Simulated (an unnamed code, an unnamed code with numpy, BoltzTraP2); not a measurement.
# Zn2SeS: band edges, effective masses and transport, part 3 of 3

Wanted: the gap, valleys, effective masses and constant-relaxation-time transport of Zn2SeS.

unnamed code; DFT PBEsol+D4, scalar-relativistic, plane waves, PAW.

So far, gap on the ground-state mesh (eV): step 2 (a first look on a coarse mesh) 1.37; step 3 (relaxing the structure) 1.49; step 4 (tight relaxation) 1.49; step 6 (effective masses) 1.49. Also hole density-of-states mass at 300 K (m_e): step 7 (transport from the interpolated bands) 1.3.

**8. The same bands in BoltzTraP2**

A public code on the same bands checks the own sums.

This step: DFT PBEsol+D4, scalar-relativistic, plane waves, PAW; rigid bands, constant relaxation time (BoltzTraP2 26.3.1).

Command:

```bash
> btp2 -vv -n 2 interpolate -m 5 -e -0.2 -E 0.2 boltztrap.boltztrap
> btp2 -vv -n 2 integrate interpolation.bt2 300:801:250
```

It took 9.9 s on 2 threads of Intel Xeon Platinum 8488C (Sapphire Rapids), shared host; peak memory 0.95 GiB.

Resolved: 1.6 or more steps of the interpolation mesh to the thermal or Fermi wavevector, and some 400 points in the thermal shell; interpolated between the rows of .condtens and .halltens to the stated doping; y agrees with x. Transport, by row:

```
T (K)  doping (cm^-3, + holes)  mu - E_VBM (eV)  S x (uV/K)  S z (uV/K)  sigma/tau x (1/(Ω m s))  sigma/tau z (1/(Ω m s))  kappa_e/tau x (W/(m K s))  kappa_e/tau z (W/(m K s))  R_H xyz, B along z (cm³/C)  resolved by the mesh
  300                 -1.00e21            2.675       -19.9       -17.3                  6.13e19                  4.58e19                    5.16e14                    3.68e14                    -0.00573                   yes
  300                 -3.00e20            2.231       -14.1       -11.8                  2.59e19                  2.45e19                    2.14e14                    1.80e14                     -0.0215                   yes
  300                 -1.00e20            1.922       -19.4       -20.5                  1.17e19                  1.19e19                    9.44e13                    8.30e13                     -0.0657                    no
  300                 -3.00e19            1.714       -53.6       -52.4                  4.96e18                  4.55e18                    2.95e13                    3.12e13                      -0.193                    no
  300                 -1.00e19            1.604       -88.7       -89.8                  1.83e18                  1.69e18                    1.04e13                    1.10e13                      -0.596                    no
  300                 -1.00e18            1.493      -234.3      -242.3                  1.93e17                  1.83e17                    1.13e12                    1.04e12                       -6.29                    no
  300                  1.00e18            0.094       541.9       533.4                  6.05e16                  1.52e16                    3.15e11                    8.82e10                        9.42                   yes
  300                  1.00e19           0.0325       343.4       337.6                  6.11e17                  1.52e17                    3.24e12                    8.86e11                       0.931                   yes
  300                  3.00e19         -4.00e-4       249.4       247.9                  1.85e18                  4.52e17                    1.02e13                    2.68e12                       0.302                   yes
  300                  1.00e20          -0.0457       155.8       157.8                  6.08e18                  1.48e18                    3.72e13                    9.23e12                      0.0808                   yes
  300                  3.00e20          -0.1094          89        93.6                  1.76e19                  4.27e18                    1.10e14                    2.98e13                      0.0223                   yes
  300                  1.00e21          -0.2267        45.8        63.8                  4.77e19                  1.39e19                    3.40e14                    1.03e14                     0.00599                   yes
  550                 -1.00e21            2.659       -37.9       -37.1                  6.37e19                  4.72e19                    9.81e14                    7.77e14                    -0.00543                   yes
  550                 -3.00e20            2.226       -27.4         -23                  2.71e19                  2.44e19                    3.69e14                    3.24e14                     -0.0205                   yes
  550                 -1.00e20            1.916         -45       -43.6                  1.21e19                  1.16e19                    1.59e14                    1.49e14                     -0.0628                   yes
  550                 -3.00e19            1.702       -86.3       -86.6                  4.57e18                  4.38e18                    5.35e13                    5.17e13                      -0.206                    no
  550                 -1.00e19            1.585      -147.8      -147.4                  1.67e18                  1.61e18                    1.85e13                    1.80e13                      -0.626                    no
  550                 -1.00e18            1.439      -323.1      -323.1                  1.77e17                  1.71e17                    1.86e12                    1.77e12                       -6.36                    no
  550                  1.00e18           0.2199       617.9       627.3                  5.80e16                  1.46e16                    5.69e11                    1.75e11                         7.9                   yes
  550                  1.00e19           0.1094       420.1         430                  5.79e17                  1.46e17                    5.72e12                    1.76e12                       0.785                   yes
  550                  3.00e19           0.0545       326.8       337.7                  1.73e18                  4.37e17                    1.73e13                    5.33e12                       0.258                   yes
  550                  1.00e20          -0.0124       228.3       241.5                  5.69e18                  1.44e18                    5.85e13                    1.81e13                      0.0736                   yes
  550                  3.00e20          -0.0897       147.7       166.5                  1.63e19                  4.25e18                    1.77e14                    5.66e13                      0.0224                   yes
  550                  1.00e21          -0.2149        83.3       110.8                  4.62e19                  1.42e19                    5.58e14                    1.93e14                      0.0063                   yes
  800                 -1.00e21            2.636       -57.1       -57.7                  6.40e19                  4.86e19                    1.52e15                    1.27e15                    -0.00539                   yes
  800                 -3.00e20            2.217       -41.5         -35                  2.70e19                  2.41e19                    5.30e14                    4.61e14                     -0.0204                   yes
  800                 -1.00e20            1.905       -66.1       -63.7                  1.19e19                  1.13e19                    2.18e14                    2.03e14                     -0.0628                   yes
  800                 -3.00e19            1.685      -119.6      -119.2                  4.36e18                  4.20e18                    7.20e13                    6.84e13                      -0.209                   yes
  800                 -1.00e19            1.556      -191.8      -191.2                  1.58e18                  1.52e18                    2.45e13                    2.35e13                      -0.631                   yes
  800                 -1.00e18            1.368      -376.6      -376.1                  1.66e17                  1.60e17                    2.46e12                    2.36e12                       -6.36                   yes
  800                  1.00e18           0.3645       670.4       695.4                  5.34e16                  1.45e16                    7.60e11                    2.74e11                        7.34                   yes
  800                  1.00e19           0.2048       472.4       497.8                  5.33e17                  1.45e17                    7.63e12                    2.76e12                       0.732                   yes
  800                  3.00e19           0.1269       378.7       404.6                  1.59e18                  4.35e17                    2.29e13                    8.30e12                       0.242                   yes
  800                  1.00e20           0.0367       278.3       305.7                  5.24e18                  1.45e18                    7.65e13                    2.78e13                       0.071                   yes
  800                  3.00e20          -0.0583       192.8       223.5                  1.51e19                  4.33e18                    2.29e14                    8.42e13                      0.0226                   yes
  800                  1.00e21          -0.1978       115.7       150.2                  4.44e19                  1.48e19                    7.26e14                    2.81e14                     0.00651                   yes
```

Where its mesh resolves the carriers it lies within 2 µV/K of the own sums, in the mean over directions.

**9. Summary of results**

| Quantity | Value |
| --- | --- |
| gap | 1.492 eV, direct |
| valence-band maximum | Γ |
| conduction-band minimum | Γ |
| electron masses (mₑ) | 0.133, 0.133, 0.137 |
| hole masses along [100], from the top branch down (mₑ) | 0.807, 0.112 |
| hole masses along [001], from the top branch down (mₑ) | 1.65, 1.65 |
| Seebeck coefficient at 300 K, n-type 1e19 cm⁻³ (x, y, z) | -89, -89, -88 µV/K |
| Seebeck coefficient at 300 K, p-type 1e19 cm⁻³ (x, y, z) | 343, 343, 338 µV/K |

In words: Zn2SeS has a direct gap of 1.49 eV at this level, from Γ to Γ, with conductivity masses of 0.13 mₑ (from the curvature) for electrons and 0.61 mₑ (thermal average) for holes. The conduction valley is nearly isotropic. The valence top is 2-fold degenerate, so holes have several branches whose masses depend on direction. At 1e20 cm⁻³ and 300 K the power factor over τ is larger for holes, by a factor of 16; equal relaxation times are assumed, which favours heavy bands. BoltzTraP2 and the finer own interpolation differ by 1 µV/K in the median over 8 shared points, 2 at most. In a two-band k·p picture mₑ/m* = 1 + E_P/E_g, which gives a Kane energy of 10 eV: the mass scales with the gap, so a level that opens the gap makes the electrons heavier. Between 1e17 and 1e18 cm⁻³ the Seebeck coefficient of holes falls by 198 µV/K, the (k/e) ln 10 = 198 µV/K a decade of a non-degenerate gas. The Lorenz number goes from 1.85 there (1.86 for one parabolic band at constant τ) to 2.39 at 1e21 cm⁻³, near the degenerate limit of 2.44, in 1e-8 V²/K². Semilocal functionals usually give gaps that are too small, and light masses that are too light along with them. Spin–orbit coupling is left out, which can shift and split bands of the heavier elements.

[Launcher and loader lines and one remark on files are left out of these logs.]

[Logs are printed without paths, hosts, clocks, repeated set-up lines and the standing remarks that a program may print on its own settings, such as how far it seeks lower states.]

[Hosts, paths, dates, database ids (printed as entryN), source tags and the programs' standing remarks are cut or masked in the printed files.]
